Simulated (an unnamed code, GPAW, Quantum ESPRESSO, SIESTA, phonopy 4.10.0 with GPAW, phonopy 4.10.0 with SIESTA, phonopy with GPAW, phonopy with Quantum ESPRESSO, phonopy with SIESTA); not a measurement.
# Sn (Fd-3m): bases and programs for finite displacements, part 2 of 3

Wanted: supercells of Sn (Fd-3m) of one size, with several sources of forces.

Quantum ESPRESSO 7.5; DFT PBE, plane waves, GBRV ultrasoft pseudopotentials (first level; the others are named where they enter).

So far, highest frequency (cm⁻¹): step 5 (force constants by phonopy, Quantum ESPRESSO PBE (own cell)) 179.

The database entry behind the starting cell differs from later determinations by our own check (about 0.3 % short, nanocrystals), so it need not match the best structure at ambient conditions.

## (8) From forces to phonons, GPAW PBE (own cell)

Level of this step: DFT PBE, scalar-relativistic, plane waves, GPAW PAW setups (phonopy 4.10.0 with GPAW).

Input file phonons.py:

```python
import numpy as np
import phonopy

ph = phonopy.load('phonopy_disp.yaml', produce_fc=False, is_nac=False)
f = np.load('forces.npy')
ph.forces = f - f.mean(axis=1, keepdims=True)
ph.produce_force_constants()
ph.symmetrize_force_constants()
ph.run_mesh([2, 2, 2], is_gamma_center=True)
for q, w, x in zip(ph.mesh.qpoints, ph.mesh.weights, ph.mesh.frequencies):
    print('q', np.round(q, 4), 'weight', w, 'THz', np.round(x, 3))
ph.run_mesh([15, 15, 15], is_gamma_center=True)
ph.run_thermal_properties(temperatures=[100, 300], cutoff_frequency=0.05)
for t, F, S, C in zip(*ph.thermal_properties.thermal_properties):
    print(f'T {t:.0f} K  F {F:.3f} kJ/mol  S {S:.3f} J/K/mol  Cv {C:.3f} J/K/mol')
```

Started as:

```
python phonons.py
```

The log of the run:

```text
q [0. 0. 0.] weight 1 THz [-0.     0.     0.     5.168  5.168  5.168]
q [-0.5  0.   0. ] weight 4 THz [0.983 0.983 3.707 4.354 5.179 5.179]
q [-0.5 -0.5  0. ] weight 3 THz [1.137 1.137 4.221 4.221 4.999 4.999]
T 100 K  F 2.153 kJ/mol  S 41.206 J/K/mol  Cv 38.895 J/K/mol
T 300 K  F -11.754 kJ/mol  S 90.590 J/K/mol  Cv 48.376 J/K/mol
```

Worked out from the results:

- mean frequency: 113.5 cm⁻¹
- Debye temperature (second moment): 236 K
- logarithmic mean frequency: 93.6 cm⁻¹
- highest optical zone-centre mode (no LO-TO term): 172.4 cm⁻¹
- lowest optical zone-centre mode: 172.4 cm⁻¹
- lowest mode on the q mesh (acoustic ones at the zone centre apart): 32.8 cm⁻¹
- zero-point energy per atom: 21.11 meV
- heat capacity at 300 K: 24.19 J/(mol atoms K)
- vibrational entropy at 300 K: 45.31 J/(mol atoms K)

No LO-TO term; unit eigenvectors of the mass-weighted matrix. Modes at Γ:

| mode | frequency (cm⁻¹) | symmetry |
| --- | --- | --- |
| 1 | 0.0 | T1u |
| 2 | 0.0 | T1u |
| 3 | 0.0 | T1u |
| 4 | 172.4 | T2g |
| 5 | 172.4 | T2g |
| 6 | 172.4 | T2g |

Frequencies (cm⁻¹) at each irreducible wavevector; negative means imaginary. Frequencies by wavevector:

| q (fractions) | star | mode 1 | mode 2 | mode 3 | mode 4 | mode 5 | mode 6 |
| --- | --- | --- | --- | --- | --- | --- | --- |
| 0 0 0 | 1 | 0 | 0 | 0 | 172.4 | 172.4 | 172.4 |
| -0.5 0 0 | 4 | 32.8 | 32.8 | 123.7 | 145.2 | 172.8 | 172.8 |
| -0.5 -0.5 0 | 3 | 37.92 | 37.92 | 140.8 | 140.8 | 166.8 | 166.8 |

Phonopy, no LO-TO term. The phonon branches at the labelled points (cm⁻¹):

| point | branch 1 | branch 2 | branch 3 | branch 4 | branch 5 | branch 6 |
| --- | --- | --- | --- | --- | --- | --- |
| Γ | 0 | 0 | 0 | 172 | 172 | 172 |
| halfway | 25 | 25 | 80 | 169 | 171 | 171 |
| X | 38 | 38 | 141 | 141 | 167 | 167 |
| halfway | 38 | 49 | 137 | 139 | 167 | 168 |
| U | 37 | 66 | 128 | 138 | 169 | 170 |
| jump to K | 37 | 66 | 128 | 138 | 169 | 170 |
| halfway | 27 | 42 | 80 | 164 | 172 | 173 |
| Γ | 0 | 0 | 0 | 172 | 172 | 172 |
| halfway | 23 | 23 | 71 | 167 | 173 | 173 |
| L | 33 | 33 | 124 | 145 | 173 | 173 |
| halfway | 38 | 59 | 120 | 143 | 171 | 172 |
| W | 58 | 58 | 132 | 132 | 170 | 170 |
| halfway | 48 | 48 | 136 | 136 | 168 | 168 |
| X | 38 | 38 | 141 | 141 | 167 | 167 |

The phonon branches as a text plot (rows in cm⁻¹):

```
    169 |********************************************************
    162 |        **            **            **
    155 |          *          *                **
    148 |           *        *                   ****
    140 |            ********                        *****    ***
    133 |           *   **                                ****
    126 |          *                             ***    **
    119 |                 ***                       ****
    112 |         *          *                  *
    104 |        *                             *
     97 |                     *               *
     90 |       *              *
     83 |      *                *            *
     76 |
     68 |     *           ****   *          *
     61 |                *    *            *          *****
     54 |    *          *         *                  *   * ***
     47 |              *       *          *            **     *
     40 |   *      *********    *  *               ** *        **
     32 |       ***         **** *  *    *     *******
     25 |  *  **                ***     *   ***
     18 |    *                    ** **   **
     11 | ***                       *   **
      4 |**                          ***
         Γ           X  U|K            Γ         L        W     X
```

Harmonic thermodynamic functions per atom, summed by phonopy over a mesh off the zone centre; melting is ignored. Thermodynamic functions:

| T (K) | F_vib (meV/atom) | S (J/mol-atom/K) | C_V (J/mol-atom/K) |
| --- | --- | --- | --- |
| 0 | 21.11 | 0 | 0 |
| 50 | 19.08 | 9.621 | 11.94 |
| 100 | 11.15 | 20.62 | 19.45 |
| 200 | -18.69 | 35.66 | 23.31 |
| 300 | -60.96 | 45.31 | 24.19 |
| 400 | -111.7 | 52.33 | 24.52 |
| 500 | -168.9 | 57.81 | 24.67 |
| 600 | -231.2 | 62.32 | 24.75 |
| 700 | -297.8 | 66.14 | 24.8 |
| 800 | -368.1 | 69.45 | 24.84 |
| 900 | -441.7 | 72.38 | 24.86 |
| 1000 | -518.1 | 75 | 24.87 |

The highest mode goes from 179 cm⁻¹ in the first level to 173 cm⁻¹, in a cell 2.4 % larger, which alone would push it that way.

## (9) Side by side: Quantum ESPRESSO PBE GBRV ultrasoft 40 (own cell) and GPAW PBE 600 (own cell)

Modes are matched by rank at each shared wavevector, so modes of unlike symmetry can be paired where their order differs.

Worked out from the results:

```yaml
root_mean_square_difference: 5.46 cm⁻¹
largest_difference: 7.32 cm⁻¹
root_mean_square_difference_on_the_path: 5 cm⁻¹
largest_difference_on_the_path: 7.4 cm⁻¹
```

The 12 of 15 modes that differ most. Frequencies side by side:

| q (reciprocal lattice) | mode | Quantum ESPRESSO PBE GBRV ultrasoft 40 (own cell) (cm⁻¹) | GPAW PBE 600 (own cell) (cm⁻¹) |
| --- | --- | --- | --- |
| 0 0 0 | 4 | 178.6 | 172.4 |
| 0 0 0 | 5 | 178.6 | 172.4 |
| 0 0 0 | 6 | 178.6 | 172.4 |
| -0.5 0 0 | 4 | 152.3 | 145.2 |
| -0.5 0 0 | 5 | 179.4 | 172.8 |
| -0.5 0 0 | 6 | 179.4 | 172.8 |
| -0.5 -0.5 0 | 1 | 34.15 | 37.92 |
| -0.5 -0.5 0 | 2 | 34.15 | 37.92 |
| -0.5 -0.5 0 | 3 | 145.4 | 140.8 |
| -0.5 -0.5 0 | 4 | 145.4 | 140.8 |
| -0.5 -0.5 0 | 5 | 174.1 | 166.8 |
| -0.5 -0.5 0 | 6 | 174.1 | 166.8 |

Lines: Quantum ESPRESSO PBE GBRV ultrasoft 40 (own cell). Phonon branches along the path, in cm⁻¹:

| point | branch 1 | branch 2 | branch 3 | branch 4 | branch 5 | branch 6 |
| --- | --- | --- | --- | --- | --- | --- |
| Γ | 0 | 0 | 0 | 179 | 179 | 179 |
| halfway | 23 | 23 | 83 | 175 | 177 | 177 |
| X | 34 | 34 | 145 | 145 | 174 | 174 |
| halfway | 34 | 47 | 142 | 144 | 175 | 175 |
| U | 34 | 64 | 132 | 143 | 176 | 178 |
| K | 34 | 64 | 132 | 143 | 176 | 178 |
| halfway | 26 | 41 | 82 | 170 | 179 | 179 |
| Γ | 0 | 0 | 0 | 179 | 179 | 179 |
| halfway | 21 | 21 | 74 | 173 | 179 | 179 |
| L | 31 | 31 | 126 | 152 | 179 | 179 |
| halfway | 35 | 58 | 123 | 149 | 178 | 179 |
| W | 56 | 56 | 136 | 136 | 177 | 177 |
| halfway | 46 | 46 | 141 | 141 | 176 | 176 |
| X | 34 | 34 | 145 | 145 | 174 | 174 |

The same for GPAW PBE 600 (own cell):

| point | branch 1 | branch 2 | branch 3 | branch 4 | branch 5 | branch 6 |
| --- | --- | --- | --- | --- | --- | --- |
| Γ | 0 | 0 | 0 | 172 | 172 | 172 |
| X | 38 | 38 | 141 | 141 | 167 | 167 |
| U | 37 | 66 | 128 | 138 | 169 | 170 |
| K | 37 | 66 | 128 | 138 | 169 | 170 |
| Γ | 0 | 0 | 0 | 172 | 172 | 172 |
| L | 33 | 33 | 124 | 145 | 173 | 173 |
| W | 58 | 58 | 132 | 132 | 170 | 170 |
| X | 38 | 38 | 141 | 141 | 167 | 167 |

The first set of phonon branches as a text plot (rows in cm⁻¹):

```
    176 |********************************************************
    168 |        **            **            **
    161 |          *          *                **
    153 |           *        *                   *****
    146 |            ********                         ***     ***
    138 |           *  **                                *****
    131 |          *     *                              **
    123 |                 **                     *******
    116 |         *         *                   *
    108 |        *           *                 *
    101 |                     *
     93 |       *              *              *
     86 |      *                *            *
     78 |
     71 |     *           ***    *          *
     64 |                *   *             *           ***
     56 |    *          *     *   *                  **   ***
     49 |              *       *          *              *   *
     41 |   *         *         *  *                *  **     **
     34 |         *************  *       *       ******         *
     26 |  *   ***             ** * **       ****
     19 |    **                  ***  *   ***
     11 | ***                      ***  **
      4 |**                           ***
         Γ           X   K             Γ         L        W     X
```

Differences on the mesh leave out the acoustic modes at Γ and count each listed wavevector once.

The largest difference on the solved modes is 7.3 cm⁻¹, 4.1 % of the first level's highest frequency, between 174 and 167 cm⁻¹ as paired by rank.

## (10) The level's own cell, SIESTA PBE SZ

A level has its own equilibrium cell, which is sought here; levels that aren't relaxed below take the first one's cell. Strictly confined atomic orbitals (SZ) keep the basis small; forces then carry an error of the basis and a ripple from the real-space grid.

This step: DFT PBE, numerical atomic orbitals (SZ), PseudoDojo norm-conserving pseudopotentials converted to PSML (SIESTA 5.4.2).

Input file relax.py:

```python
import os
import numpy as np
from ase.io import read, write
from ase.units import Rydberg
from ase.calculators.siesta import Siesta
from ase.calculators.siesta.parameters import Species
from ase.constraints import FixSymmetry
from ase.optimize import BFGS
from ase.filters import FrechetCellFilter

def calculator(label):
    return Siesta(label='siesta', directory=label, command='mpirun -n 8 siesta < PREFIX.fdf > PREFIX.out', xc='PBE', basis_set='SZ',
                  energy_shift=0.005 * Rydberg, mesh_cutoff=800 * Rydberg, spin='non-polarized', pseudo_path=os.path.abspath('pseudo'), symlink_pseudos=True,
                  species=[Species(symbol=e, basis_set='SZ', pseudopotential=e + '.psml') for e in ['Sn']],
                  fdf_arguments={'kgrid.MonkhorstPack': ['12 0 0 0.0', '0 12 0 0.0', '0 0 12 0.0'], 'SCF.DM.Tolerance': 1e-6, 'MaxSCFIterations': 200, 'SCF.MustConverge': True,
                                 'ElectronicTemperature': '0.1 eV', 'SCF.Mixer.Weight': 0.2, 'SCF.Mixer.History': 8, 'Diag.ParallelOverK': True,
                                 'Grid.CellSampling': ['0.5 0.5 0.0', '0.5 0.0 0.5', '0.0 0.5 0.5']})

atoms = read('POSCAR')
atoms.set_constraint(FixSymmetry(atoms, symprec=1e-3))
atoms.calc = calculator('relax')
opt = BFGS(FrechetCellFilter(atoms), trajectory='relax.traj')
if not opt.run(fmax=0.002, steps=80):
    raise RuntimeError('relaxation not converged')
print('cell', atoms.cell.cellpar().round(4), 'volume per atom', round(atoms.get_volume() / len(atoms), 4))
```

Input file POSCAR:

```
Sn
 1.0000000000000000
    -3.2948288999999993    0.0000000000000000    3.2948288999999997
     0.0000000000000000    3.2948289000000006    3.2948289000000002
    -3.2948288999999993    3.2948288999999997    0.0000000000000000
 Sn 
   2
Direct
  0.5000000000000001  0.4999999999999998  0.5000000000000001
  0.2500000000000001  0.2499999999999999  0.2500000000000001
```

Started as:

```
python relax.py
```

The log of the run:

```text
[clock times left out]
Step          Energy          fmax
BFGS:    0    -4286.651569        0.667611
BFGS:    1    -4286.668896        0.548564
BFGS:    2    -4286.703695        0.015041
BFGS:    3    -4286.703728        0.001158
cell [ 4.7831  4.7831  4.7831 60.     60.     60.    ] volume per atom 38.6881
```

Relaxation path:

| step | energy less that of the first step (eV) | largest force (eV/Å) | volume (Å³) |
| --- | --- | --- | --- |
| 1 | 0.0000 | 0.0000 | 71.54 |
| 2 | -0.0173 | 0.0001 | 72.57 |
| 3 | -0.0521 | 0.0002 | 77.51 |
| 4 | -0.0522 | 0.0001 | 77.38 |

| conventional cell, symmetrised | before | after | change |
| --- | --- | --- | --- |
| a (Å) | 6.590 | 6.764 | +2.7 % |
| b (Å) | 6.590 | 6.764 | +2.7 % |
| c (Å) | 6.590 | 6.764 | +2.7 % |
| volume (Å³/atom) | 35.77 | 38.69 | +8.2 % |

The relaxed structure:

```
CELL_PARAMETERS angstrom
-3.38215 0.00000 3.38215
0.00000 3.38215 3.38215
-3.38215 3.38215 0.00000
ATOMIC_POSITIONS crystal
Sn 0.50000 0.50000 0.50000
Sn 0.25000 0.25000 0.25000
```

Numbers from this step:

| Quantity | Value |
| --- | --- |
| volume per atom | 38.69 Å³ |

Its volume is 8.2 % above that of the first level, more than one functional should allow: the basis or the potentials of one of the two are at fault.

## (11) Displaced cells, SIESTA PBE SZ (own cell)

Input file forces.py:

```python
import os
import numpy as np
from ase.io import read, write
from ase.units import Rydberg
from ase.calculators.siesta import Siesta
from ase.calculators.siesta.parameters import Species
from glob import glob

def calculator(label):
    return Siesta(label='siesta', directory=label, command='mpirun -n 8 siesta < PREFIX.fdf > PREFIX.out', xc='PBE', basis_set='SZ',
                  energy_shift=0.005 * Rydberg, mesh_cutoff=800 * Rydberg, spin='non-polarized', pseudo_path=os.path.abspath('pseudo'), symlink_pseudos=True,
                  species=[Species(symbol=e, basis_set='SZ', pseudopotential=e + '.psml') for e in ['Sn']],
                  fdf_arguments={'kgrid.MonkhorstPack': ['5 0 0 0.0', '0 5 0 0.0', '0 0 5 0.0'], 'SCF.DM.Tolerance': 1e-6, 'MaxSCFIterations': 200, 'SCF.MustConverge': True,
                                 'ElectronicTemperature': '0.1 eV', 'SCF.Mixer.Weight': 0.2, 'SCF.Mixer.History': 8, 'Diag.ParallelOverK': True,
                                 'Grid.CellSampling': ['0.5 0.5 0.0', '0.5 0.0 0.5', '0.0 0.5 0.5']})

forces = []
for name in sorted(glob('POSCAR-*')):
    atoms = read(name, format='vasp')
    atoms.calc = calculator(name.replace('POSCAR', 'disp'))
    forces.append(atoms.get_forces())
    print(name, 'energy', round(atoms.get_potential_energy(), 6), 'eV  largest force', round(float(abs(forces[-1]).max()), 5), 'eV/A', flush=True)
np.save('forces.npy', np.array(forces))
```

Input file POSCAR:

```
Sn
 1.0000000000000000
    -3.3821455999999985    0.0000000000000000    3.3821455999999968
     0.0000000000000000    3.3821455999999972    3.3821455999999976
    -3.3821455999999985    3.3821455999999959    0.0000000000000000
 Sn 
   2
Direct
  0.5000000000000000  0.5000000000000000  0.5000000000000000
  0.2500000000000000  0.2500000000000000  0.2500000000000000
```

Input file displace.py:

```python
import phonopy
from phonopy.interface.calculator import read_crystal_structure, write_supercells_with_displacements

cell, info = read_crystal_structure('POSCAR', interface_mode='vasp')
ph = phonopy.Phonopy(cell, supercell_matrix=[2, 2, 2], primitive_matrix='P')
ph.generate_displacements(distance=0.02)
write_supercells_with_displacements('vasp', ph.supercell, ph.supercells_with_displacements)
ph.save('phonopy_disp.yaml')
print(len(ph.supercells_with_displacements), 'displaced supercells of', len(ph.supercell), 'atoms')
```

Started as:

```
python displace.py
python forces.py
```

The log of the run:

```text
POSCAR-001 energy -34293.557758 eV  largest force 0.11406 eV/A
```

The largest force component is 0.11 eV/Å.

## (12) Force constants by phonopy, SIESTA PBE SZ (own cell)

phonons.py is that of step 8.

Started as:

```
python phonons.py
```

The log of the run:

```text
q [0. 0. 0.] weight 1 THz [-0.    -0.    -0.     5.491  5.491  5.491]
q [-0.5  0.   0. ] weight 4 THz [0.951 0.951 3.821 4.682 5.596 5.596]
q [-0.5 -0.5  0. ] weight 3 THz [1.092 1.092 4.405 4.405 5.464 5.464]
T 100 K  F 2.414 kJ/mol  S 40.254 J/K/mol  Cv 37.776 J/K/mol
T 300 K  F -11.210 kJ/mol  S 88.995 J/K/mol  Cv 48.170 J/K/mol
```

Worked out from the results:

- mean frequency: 120.2 cm⁻¹
- Debye temperature (second moment): 252 K
- logarithmic mean frequency: 96.9 cm⁻¹
- highest optical zone-centre mode (no LO-TO term): 183.2 cm⁻¹
- lowest optical zone-centre mode: 183.2 cm⁻¹
- lowest mode on the q mesh (acoustic ones at the zone centre apart): 31.71 cm⁻¹
- zero-point energy per atom: 22.35 meV
- heat capacity at 300 K: 24.09 J/(mol atoms K)
- vibrational entropy at 300 K: 44.52 J/(mol atoms K)

No LO-TO term; unit eigenvectors of the mass-weighted matrix. Modes at Γ:

| mode | frequency (cm⁻¹) | symmetry |
| --- | --- | --- |
| 1 | 0.0 | T1u |
| 2 | 0.0 | T1u |
| 3 | 0.0 | T1u |
| 4 | 183.2 | T2g |
| 5 | 183.2 | T2g |
| 6 | 183.2 | T2g |

[end of part 2 of 3]

[Host names and launcher messages were left out of these logs when they were recorded.]

[Logs are printed without paths, hosts, clocks, repeated set-up lines and the standing remarks that a program may print on its own settings, such as how far it seeks lower states.]

[Hosts, paths, dates, database ids (printed as entryN), source tags and the programs' standing remarks are cut or masked in the printed files.]
